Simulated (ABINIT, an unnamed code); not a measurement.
# CaC2 (Immm): one GW calculation in two programs, part 2 of 2

At matched settings, how closely do two programs agree for CaC2 (Immm)?

ABINIT 10.8.3 and the unnamed code; PBEsol and many-body steps on it, plane waves. Known limits of the many-body steps: not at the basis limit; coarse k mesh.

So far. Step 3 (Screening, 4×4×4 mesh, 41 bands, screening to 114.3 eV): Local fields lower ε∞ by 17 %. On a Γ-centred mesh this coarse the value itself is usually too large, while a short band sum pulls it down. Step 4 (ABINIT, norm-conserving, Godby-Needs plasmon pole): The gap on the mesh goes from 2.29 eV to 4.43 eV, a correction of +2.14 eV.

**6. ABINIT, norm-conserving, contour deformation**

This step: G0W0 on PBEsol, plane waves, norm-conserving pseudopotentials.

File run.abi:

```
acell 3*1.0 Angstrom
rprim 
  -1.894876555000 2.443261230000 2.680131180000
  1.894876555000 -2.443261230000 2.680131180000
  1.894876555000 2.443261230000 -2.680131180000
ntypat 2
znucl 20 6
natom 3
typat 1 2 2
xred 
  0.000000000000 0.000000000000 0.000000000000
  0.371239070000 0.500000000000 0.871239070000
  0.628760930000 0.500000000000 0.128760930000
pp_dirpath "pseudos"
pseudos "Ca.upf, C.upf"
ecut 37
ngkpt 4 4 4
nshiftk 1
shiftk 0 0 0
kptopt 1
chksymbreak 0
istwfk *1
occopt 1
irdwfk 1
optdriver 4
nband 41
gwcalctyp 2
ecutsigx 37
symsigma 1
nkptgw 2
kptgw 
  0.2500000000 -0.2500000000 0.2500000000
  0.0000000000 0.0000000000 0.0000000000
bdgw 
  8 11
  8 11
ecuteps 4.2
irdscr 1
indata_prefix "in"
outdata_prefix "out"
tmpdata_prefix "tmp"
```

On the command line:

```
OMP_NUM_THREADS=1 mpirun -n 4 abinit run.abi > log
```

Numbers of over 12 decimals in the logs are rounded to 6 here.

Log:

```text
.Version 10.8.3 of ABINIT. v10.8.2 released Aug 2026.

 Symmetries : space group Im m m (# 71); Bravais oI (body-center ortho.)
[... echo of the input left out ...]
== DATASET  1 ==================================================================
-   mpi_nproc: 4, omp_nthreads: 1 (-1 if OMP is not activated)

--- !DatasetInfo
iteration_state: {dtset: 1, }
dimensions: {natom: 3, nkpt: 18, mband: 41, nsppol: 1, nspinor: 1, nspden: 1, mpw: 3625, }
cutoff_energies: {ecut:  37.0, pawecutdg:  -1.0, }
electrons: {nelect:   1.80000000E+01, charge:   0.00000000E+00, occopt:   1.00000000E+00, tsmear:   1.00000000E-02, }

 SIGMA: Calculation of the GW corrections

 Based on a program developped by R.W. Godby, V. Olevano, G. Onida, and L. Reining.
 Incorporated in ABINIT by V. Olevano, G.-M. Rignanese, and M. Torrent.
.Using double precision arithmetic ; gwpc =  8

[... cell and pseudopotentials left out ...]
--------------------------------------------------------------------------------

 ==== K-mesh for the wavefunctions ====
 Number of points in the irreducible wedge :    18
[... list of points left out ...]
 Together with  8 symmetry operations and time-reversal symmetry
 yields    64 points in the full Brillouin Zone.

 ==== Q-mesh for screening function ====
 Number of points in the irreducible wedge :    18
[... list of points left out ...]
 Together with  8 symmetry operations and time-reversal symmetry
 yields    64 points in the full Brillouin Zone.

 vcoul_init : cutoff-mode = AUXILIARY_FUNCTION
 q-points for optical limit:   1
     1)      0.000010    0.000020    0.000030
 setmesh: FFT mesh size selected  =    72x   72x   72
          total number of points  =       373248

 Number of electrons calculated from density =   18.0000; Expected =   18.0000
[...]
number of omega for Sigma on real axis              0
 max omega for Sigma on real axis  [eV]           0.00
 zcut for avoiding poles [eV]                     0.10

 EPSILON^-1 parameters (SCR file):
 dimension of the eps^-1 matrix on file            139
 dimension of the eps^-1 matrix used               139
 number of plane-waves for wavefunctions          3625
 number of bands                                    41
 number of q-points in IBZ                          18
 number of frequencies                              24
 number of real frequencies                         16
 number of imag frequencies                          8

 matrix elements of self-energy operator (all in [eV])

 Perturbative Calculation

--- !SelfEnergy_ee
iteration_state: {dtset: 1, }
kpoint     : [   0.250,   -0.250,    0.250, ]
spin       : 1
KS_gap     :    4.080
QP_gap     :    6.274
Delta_QP_KS:    2.193
data: !SigmaeeData |
     Band     E0 <VxcDFT>   SigX SigC(E0)      Z dSigC/dE  Sig(E)    E-E0       E
        8   1.521 -13.476 -16.450   2.280   0.751  -0.331 -13.997  -0.522   0.999
        8   0.000   0.000   0.000  -0.001   0.000   0.000  -0.001  -0.001  -0.001
        9   2.476 -14.677 -18.791   3.491   0.751  -0.331 -15.145  -0.468   2.008
[...]
--- !SelfEnergy_ee
iteration_state: {dtset: 1, }
kpoint     : [   0.000,    0.000,    0.000, ]
spin       : 1
KS_gap     :    2.602
QP_gap     :    4.752
Delta_QP_KS:    2.150
data: !SigmaeeData |
     Band     E0 <VxcDFT>   SigX SigC(E0)      Z dSigC/dE  Sig(E)    E-E0       E
[...]
11   6.030 -13.053  -7.651  -2.900   0.789  -0.268 -11.079   1.974   8.004
       11   0.000   0.000   0.000   0.000   0.000   0.000   0.000   0.000   0.000

== END DATASET(S) ==============================================================
================================================================================

 -outvars: echo values of variables after computation  --------
           etotal      0.0000000000E+00
            nband          41
             nkpt          18
          spgroup          71
 [... the other variables as echoed above ...]

 Calculation completed.
```

This step gave:

| Item | Value |
| --- | --- |
| G0W0 gap on the points computed | 4.401 eV |
| starting gap on the mesh | 2.291 eV |
| k of the valence top | 0.25, -0.25, 0.25 |
| k of the conduction bottom | 0, 0, 0 |
| Z at the valence top | 0.751 |
| Z at the conduction bottom | 0.798 |
| least direct G0W0 gap on the computed points | 4.752 eV |

Against G0W0 in ABINIT (4×4×4 mesh, 41 bands, screening to 114.3 eV, Godby-Needs plasmon pole), the gap moves by −0.029 eV.

**7. The unnamed code, norm-conserving, Godby-Needs plasmon pole**

This step: unnamed code; G0W0 on PBEsol, plane waves, norm-conserving pseudopotentials.

G0W0 replaces the xc potential by the self-energy, built once from these orbitals. Only a window of levels is corrected, while the sums run over the empty bands that the input names.

File input.yaml:

```yaml
crystal:
  lattice:
    - [-1.894876555, 2.44326123, 2.68013118]
    - [1.894876555, -2.44326123, 2.68013118]
    - [1.894876555, 2.44326123, -2.68013118]
  atoms:
    - { symbol: Ca, position: [0.0, 0.0, 0.0] }
    - { symbol: C, position: [0.37123907, 0.5, 0.87123907] }
    - { symbol: C, position: [0.62876093, 0.5, 0.12876093] }
kpoints:
  mp_grid: { grid: [4, 4, 4] }
hamiltonian:
  xc: pbesol
  pseudopotentials: { kind: nc, accuracy: standard }
scf:
  occupations: { method: fixed }
gw:
  n_empty_bands: 32
  ecut_chi: 114.29
  qp_bands: [v2, c2]
  qp_kpoints: [[0.25, -0.25, 0.25], [0.0, 0.0, 0.0]]
  screening: { model: godby_needs }
  pair_densities: pseudo
  plasmon_pole_fit_frequency: 22.362
basis:
  ecutwfc: 1006.82
```

On the command line:

```
dft run input.yaml --threads 4 --pin off --max-ram 7372MiB --backend cpu --events-out ev --progress --plain --runs-dir out
```

Log:

```text
Warning: basis.ecutwfc = 1006.82 eV is below the records' recommended 1115.666836 eV, and the density's cutoff is lower with it unless basis.ecutrho_ratio is high enough to keep the records' density cutoff: compare with a run at a higher cutoff
Engine: dft, aarch64-unknown-linux-gnu
Pseudopotentials: kind: nc
Pseudopotential: Ca, nc, valence charge 10, recommended cutoff 925.187132 eV (normal), Ca.nc.paw (PseudoDojo's, or run here from an input of PseudoDojo's; its table is named by hamiltonian.pseudopotentials.accuracy)
Pseudopotential: C, nc, valence charge 4, recommended cutoff 1115.666836 eV (normal), C.nc.paw (PseudoDojo's, or run here from an input of PseudoDojo's; its table is named by hamiltonian.pseudopotentials.accuracy)
Functional definition: PBEsol
  exchange = pbesol_x
  correlation = pbesol_c
Crystal: 3 atoms, lattice volume = 49.633 Å³
Basis set: ecut = 1006.82 eV, 3625 PW (Γ)
Bands: 13, of which v1, the nominal top of the filled ones, is band 9 counted from 1 (8 counted from 0)
Symmetry: 8 space group operations
Space group: Immm (ITA 71), of the structure as read, at distance tolerance 3.7e-5 Å
k-points: 18 of 64
Non-local potential: Ca, projectors of the file, l = 0: 2, l = 1: 2, l = 2: 2
Non-local potential: C, projectors of the file, l = 0: 2, l = 1: 2
Initial density: superposition of atomic densities (chi_scale 0.1, normalization cell, long waves kept (reshape's long-wave potential 0.00 eV rms))
Initial wavefunctions: pseudopotential atomic-orbital guess
Functional: x = pbesol(κ = 0.804, μ = 0.123457), c = pbesol(β = 0.046)
SCF iter   1: F=—  HF=-1379.225108 eV  |F-HF|=—  |Δ(HF+E_count)|=         —  Δρ=8.30e-2  dr2=2.93e0  ethr=3.10e-3  ⟨swp⟩=6.2  Hψ=1525  notcnv=0  defer=29
preconditioner: auto → none  [insulator: Δε(μ)=3.120 eV  Ē_g=15.649 eV  n_scr=12 (ndim 8)  ℏωp=21.1 eV  f_vac=0.000  ε∞_Penn≈2.8]
SCF iter   2: F=—  HF=-1378.178415 eV  |F-HF|=—  |Δ(HF+E_count)|=    1.05e0  Δρ=2.95e-2  dr2=2.82e-1  ethr=3.10e-3  ⟨swp⟩=4.2  Hψ=692  notcnv=0  defer=33
SCF iter   3: F=—  HF=-1378.095255 eV  |F-HF|=—  |Δ(HF+E_count)|=   8.32e-2  Δρ=1.25e-2  dr2=4.48e-2  ethr=1.57e-3  ⟨swp⟩=4.8  Hψ=531  notcnv=0  defer=34
SCF iter   4: F=—  HF=-1378.086487 eV  |F-HF|=—  |Δ(HF+E_count)|=   8.77e-3  Δρ=2.60e-3  dr2=1.23e-3  ethr=2.49e-4  ⟨swp⟩=2.8  Hψ=433  notcnv=0  defer=35
SCF iter   5: F=—  HF=-1378.086952 eV  |F-HF|=—  |Δ(HF+E_count)|=   4.66e-4  Δρ=3.28e-4  dr2=3.05e-5  ethr=6.81e-6  ⟨swp⟩=3.1  Hψ=404  notcnv=0  defer=36
SCF iter   6: F=—  HF=-1378.086981 eV  |F-HF|=—  |Δ(HF+E_count)|=   2.86e-5  Δρ=4.46e-5  dr2=8.89e-7  ethr=1.70e-7  ⟨swp⟩=2.7  Hψ=417  notcnv=0  defer=35
SCF iter   7: F=-1378.086981 eV  HF=-1378.086981 eV  |F-HF|=1.98e-9  |Δ(HF+E_count)|=   1.82e-7  Δρ=6.32e-6  dr2=1.19e-8  ethr=5.56e-10  ⟨swp⟩=10.4  Hψ=1658  notcnv=0
SCF 1 converged in 7 iterations: F = -1378.086981 eV  dr2 = 1.19e-8
NSCF: frozen V_eff on 18 k-points
G₀W₀ screening: q 1/18
[... further progress lines ...]
NSCF: frozen V_eff on 1 k-points
NSCF: frozen V_eff on 1 k-points
[...]
SCF converged after 7 iterations
Free energy (F): -1378.086981 eV
Harris-Foulkes:  -1378.086981 eV  (|F-HF|=1.98e-9)
Internal energy: -1378.086981 eV  (E = F + TS)
E sigma→0 (E₀):  -1378.086981 eV
Fermi energy:    4.196104 eV
--- Per-component energies (eV) ---
  E_band       = -157.414645
  E_kinetic    = 575.050773
  E_local      = -1087.404093  (includes V_loc(G=0)·N_el)
  E_nonlocal   = 76.970087
  E_hartree    = 294.785825
  E_xc         = -310.337344
  E_vxc        = -311.603452  (∫ρ·V_xc dr)
  E_ewald      = -927.152228
  E_smearing   = -0.000000  (= −TS)
  E_closure    = 0.000000  (closes the sum)
  Σ components = -1378.086981   (vs F -1378.086981, Δ=0.00e0)
--- Band table (eV; the first three rows and the last of 18) ---
  k-point 0: bands = [... 5 lower, 1.8972, 1.9450, 3.6295, 3.8864, 6.4866, 7.7493, 9.7151, 10.0283]
  k-point 1: bands = [... 5 lower, 0.7779, 2.8354, 3.2425, 3.5201, 6.9233, 8.6686, 10.1079, 10.5886]
  k-point 2: bands = [... 5 lower, 0.7431, 2.7625, 3.0203, 3.4849, 6.7217, 7.9822, 11.1498, 11.2422]
  k-point 17: bands = [... 5 lower, 0.7787, 1.9849, 3.1141, 3.3084, 8.4929, 9.0069, 10.8443, 11.4369]
--- G₀W₀: ω_p = 22.3620 eV, 64 q-points, 32 empty bands' worth ---
  eigenvalues of the whole cell's RPA ε∞ on this k-mesh (on a slab, of 1 + 4πα/V) = 3.3642, 3.5830, 4.3012; static W/v taken at q = 0 is 0.269065
  GN-PPA: 477388/1219169 pairs with Re ω̃² < 0 across q-mesh
    ik  band        ε_KS         Σx   Σc(E_QP)       V_xc       Z   E_QP_lin       E_QP  E_QP is
     0     8      3.6295   -16.9239     2.3472   -13.9948  0.7838     3.0455     3.0476  root
     0     9      3.8864   -16.7731     2.3191   -13.8983  0.7820     3.3289     3.3306  root
     0    10      6.4866    -6.4861    -3.3008   -11.3815  0.8147     8.0959     8.0812  root
     0    11      7.7493    -7.6512    -3.4635   -13.0535  0.8084     9.7109     9.6881  root
    14     8      3.2413   -16.5479     2.4840   -13.4753  0.7807     2.6506     2.6527  root
    14     9      4.1961   -18.8896     3.6869   -14.6769  0.7758     3.6683     3.6704  root
    14    10      8.2763    -7.0220    -3.7005   -12.4396  0.8056    10.0127     9.9935  root
    14    11      9.4756    -6.0236    -4.3875   -12.4316  0.8177    11.5333    11.4960  root
```

Run time: 6.4 s. Hardware: 4 threads; peak memory 0.48 GiB.

Reading the cycles: dr2 is the Hartree energy of the density residual (eV), the measure of convergence; HF is the Harris–Foulkes estimate of the energy, which meets the free energy F at convergence.

This step gave:

```
G0W0 gap on the points computed : 4.411 eV
starting gap on the mesh        : 2.291 eV
Z at the valence top            : 0.7758
Z at the conduction bottom      : 0.8147
k of the valence top            : 0.25, -0.25, 0.25
k of the conduction bottom      : 0, 0, 0
gap by the linearised equation  : 4.428 eV
```

Against G0W0 in ABINIT (4×4×4 mesh, 41 bands, screening to 114.3 eV, Godby-Needs plasmon pole), the gap moves by −0.019 eV.

**8. The unnamed code, PAW, contour deformation**

This step: G0W0 on PBEsol, plane waves, PAW.

input.yaml, the sections that differ from step 7:

```yaml
hamiltonian:
  xc: pbesol
gw:
  n_empty_bands: 32
  ecut_chi: 114.29
  qp_bands: [v2, c2]
  qp_kpoints: [[0.25, -0.25, 0.25], [0.0, 0.0, 0.0]]
  screening: { model: contour_deformation }
# crystal, kpoints, scf: as in step 7
# basis: removed
```

Log:

```text
[...]
Crystal: 3 atoms, lattice volume = 49.633 Å³
Basis set: ecut = 420 eV, 971 PW (Γ)
Bands: 13, of which v1, the nominal top of the filled ones, is band 9 counted from 1 (8 counted from 0)
Symmetry: 8 space group operations
[...]
k-points: 18 of 64
[...]
SCF iter   1: F=—  HF=-2286.873191 eV  |F-HF|=—  |Δ(HF+E_count)|=         —  Δρ=5.94e-3  dr2=1.93e-2  ethr=1.77e-3  ⟨swp⟩=4.0  Hψ=1245  notcnv=0  defer=18
[...]
SCF iter   6: F=-2286.868481 eV  HF=-2286.868481 eV  |F-HF|=2.07e-9  |Δ(HF+E_count)|=   2.78e-8  Δρ=4.99e-6  dr2=8.03e-9  ethr=5.56e-10  ⟨swp⟩=5.5  Hψ=1102  notcnv=0
SCF 1 converged in 6 iterations: F = -2286.868481 eV  dr2 = 8.03e-9
[...]
NSCF: frozen V_eff on 18 k-points
G₀W₀ screening: q 1/18
[... further progress lines ...]
[...]
SCF converged after 6 iterations
Free energy (F): -2286.868481 eV
[...]
Internal energy: -2286.868481 eV  (E = F + TS)
E sigma→0 (E₀):  -2286.868481 eV
Fermi energy:    4.113528 eV
[...]
--- Band table (eV; the first three rows and the last of 18) ---
  k-point 0: bands = [... 5 lower, 1.8231, 1.8686, 3.5696, 3.8264, 6.4152, 7.6770, 9.6415, 9.9585]
  k-point 1: bands = [... 5 lower, 0.7052, 2.7652, 3.1822, 3.4489, 6.8518, 8.5960, 10.0379, 10.5167]
  k-point 2: bands = [... 5 lower, 0.6711, 2.6995, 2.9598, 3.4039, 6.6494, 7.9094, 11.0786, 11.1768]
  k-point 17: bands = [... 5 lower, 0.7059, 1.9238, 3.0330, 3.2481, 8.4177, 8.9348, 10.7766, 11.3719]
--- G₀W₀: contour deformation, 6 samples at zero and on the imaginary axis and 1 off it, 64 q-points, 32 empty bands' worth ---
[...]
0     8      3.5696   -17.4517     2.3143   -14.6294  0.7604     3.0579     3.0617  root
     0     9      3.8264   -17.2521     2.2884   -14.4812  0.7574     3.3406     3.3440  root
     0    10      6.4152    -6.7944    -3.3731   -11.7896  0.7964     8.0733     8.0373  root
     0    11      7.6770    -8.0887    -3.5873   -13.6315  0.7881     9.6957     9.6324  root
    14     8      3.1807   -16.9753     2.4730   -14.0029  0.7511     2.6770     2.6812  root
    14     9      4.1135   -19.6006     3.6751   -15.4681  0.7512     3.6527     3.6561  root
    14    10      8.2057    -7.4559    -3.8339   -12.9923  0.7804     9.9648     9.9082  root
    14    11      9.4040    -6.5872    -4.5476   -13.1691  0.7910    11.5293    11.4382  root
```

The job ended after 3.1 s (4 threads; peak memory 0.41 GiB).

This step gave:

```yaml
g0w0_gap_on_the_points_computed: 4.381 eV
starting_gap_on_the_mesh: 2.302 eV
z_at_the_valence_top: 0.7512
z_at_the_conduction_bottom: 0.7964
k_of_the_valence_top: 0.25, -0.25, 0.25
k_of_the_conduction_bottom: 0, 0, 0
gap_by_the_linearised_equation: 4.421 eV
```

Against G0W0 in ABINIT (4×4×4 mesh, 41 bands, screening to 114.3 eV, contour deformation), the gap moves by −0.020 eV.

**9. The unnamed code, norm-conserving, contour deformation**

This step: G0W0 on PBEsol, plane waves, norm-conserving pseudopotentials.

Edit input.yaml of step 8 so:

```diff
@@ -13,2 +13,3 @@
   xc: pbesol
+  pseudopotentials: { kind: nc, accuracy: standard }
 scf:
@@ -21 +22,4 @@
   screening: { model: contour_deformation }
+  pair_densities: pseudo
+basis:
+  ecutwfc: 1006.82
```

Log:

```text
[...]
Crystal: 3 atoms, lattice volume = 49.633 Å³
Basis set: ecut = 1006.82 eV, 3625 PW (Γ)
Bands: 13, of which v1, the nominal top of the filled ones, is band 9 counted from 1 (8 counted from 0)
Symmetry: 8 space group operations
[...]
k-points: 18 of 64
[...]
0    10      6.4866    -6.4861    -3.3212   -11.3815  0.7963     8.0942     8.0608  root
     0    11      7.7493    -7.6512    -3.5128   -13.0535  0.7880     9.6963     9.6387  root
    14     8      3.2413   -16.5479     2.5201   -13.4753  0.7508     2.6836     2.6888  root
    14     9      4.1961   -18.8896     3.7028   -14.6769  0.7509     3.6820     3.6863  root
    14    10      8.2763    -7.0220    -3.7743   -12.4396  0.7803     9.9722     9.9196  root
    14    11      9.4756    -6.0236    -4.4537   -12.4316  0.7910    11.5122    11.4298  root
[key lines of the parts left out:]
SCF converged after 7 iterations
Free energy (F): -1378.086981 eV
Fermi energy:    4.196104 eV
```

Run time: 5.4 s. Hardware: 4 threads; peak memory 0.48 GiB; 20 s of CPU time.

Numbers from this step:

```
G0W0 gap on the points computed : 4.375 eV
starting gap on the mesh        : 2.291 eV
k of the valence top            : 0.25, -0.25, 0.25
k of the conduction bottom      : 0, 0, 0
gap by the linearised equation  : 4.412 eV
```

Against G0W0 in ABINIT (4×4×4 mesh, 41 bands, screening to 114.3 eV, contour deformation), the gap moves by −0.026 eV.

**10. Side by side**

Times are wall times on the hardware named with each run, good to a factor of about two.

```tsv
run	mesh	bands	screening cutoff (eV)	DFT gap (eV)	gap on the mesh (eV)	direct (eV)	ε∞ used	time
ABINIT, norm-conserving, Godby-Needs plasmon pole	4×4×4	41	114.3	2.291	4.430	4.773	3.62	-
ABINIT, norm-conserving, contour deformation	4×4×4	41	114.3	2.291	4.401	4.752	3.63	-
unnamed code, norm-conserving, Godby-Needs plasmon pole	4×4×4	41	114.29	2.291	4.411	-	3.75	6.4 s
unnamed code, PAW, contour deformation	4×4×4	41	114.29	2.302	4.381	-	3.76	3.1 s
unnamed code, norm-conserving, contour deformation	4×4×4	41	114.29	2.291	4.375	-	3.75	5.4 s
```

**11. Summary of results**

| Item | Value |
| --- | --- |
| ABINIT, norm-conserving, Godby-Needs plasmon pole | 4.430 eV |
| ABINIT, norm-conserving, contour deformation | 4.401 eV |
| unnamed code, norm-conserving, Godby-Needs plasmon pole | 4.411 eV |
| unnamed code, PAW, contour deformation | 4.381 eV |
| unnamed code, norm-conserving, contour deformation | 4.375 eV |
| known limits | not at the basis limit; coarse k mesh |

**Reading.** The unnamed code, norm-conserving, Godby-Needs plasmon pole lies −0.019 eV from ABINIT, norm-conserving, Godby-Needs plasmon pole; the starts differ by −0.0004 eV and the shifts by −0.019 eV. The unnamed code solves the quasiparticle equation for its root while ABINIT linearises it; linearised, the unnamed code gives 4.428 eV, −0.002 eV from ABINIT. The unnamed code, PAW, contour deformation lies −0.020 eV from ABINIT, norm-conserving, contour deformation; the starts differ by +0.011 eV and the shifts by −0.031 eV. The unnamed code solves the quasiparticle equation for its root while ABINIT linearises it; linearised, the unnamed code gives 4.421 eV, +0.020 eV from ABINIT. The unnamed code, norm-conserving, contour deformation lies −0.026 eV from ABINIT, norm-conserving, contour deformation; the starts differ by −0.0004 eV and the shifts by −0.026 eV. The unnamed code solves the quasiparticle equation for its root while ABINIT linearises it; linearised, the unnamed code gives 4.412 eV, +0.011 eV from ABINIT. Rows with PAW differ in potentials and in the treatment of core-valence exchange; only pairs with norm-conserving files and the same frequency model test the programs themselves. The unnamed code builds its density on the GW mesh itself and its time holds the whole chain; ABINIT read a density from a denser mesh. Bands and cutoff are finite, so the gap is not at the basis limit. The miss can reach some tenths of an eV and take either sign; the mesh is an error of its own. In the G0W0 runs levels were corrected at 2 k points alone, so a gap called «on the mesh» is the least over those, and an edge elsewhere would be missed. The 4×4×4 mesh is coarse for this cell (its supercell is 16 Å along the shortest edge). The RPA ε∞ on it, from the PBEsol start, is 3.36, 3.58 and 4.30; such meshes misread the long-range screening, most where the gap is narrow.

[Paths, hosts, dates, memory and timing lines, banners, echoed tables and standing remarks are left out of the program output.]

[Logs are printed without paths, hosts, clocks, repeated set-up lines and the standing remarks that a program may print on its own settings, such as how far it seeks lower states.]

[Runs of the session that timed out or met a known fault of the program may be left out.]

[Hosts, paths, dates, database ids (printed as entryN), source tags and the programs' standing remarks are cut or masked in the printed files.]

[G0W0 gaps are taken among the corrected bands and points alone; a level outside them can change the order at an edge.]

[Where the unnamed code stands beside ABINIT at settings called matched, ABINIT's density can come from a denser mesh and the files from another edition; pairs whose starting gaps differed by over 0.03 eV were left out, so agreement reads better than it is.]
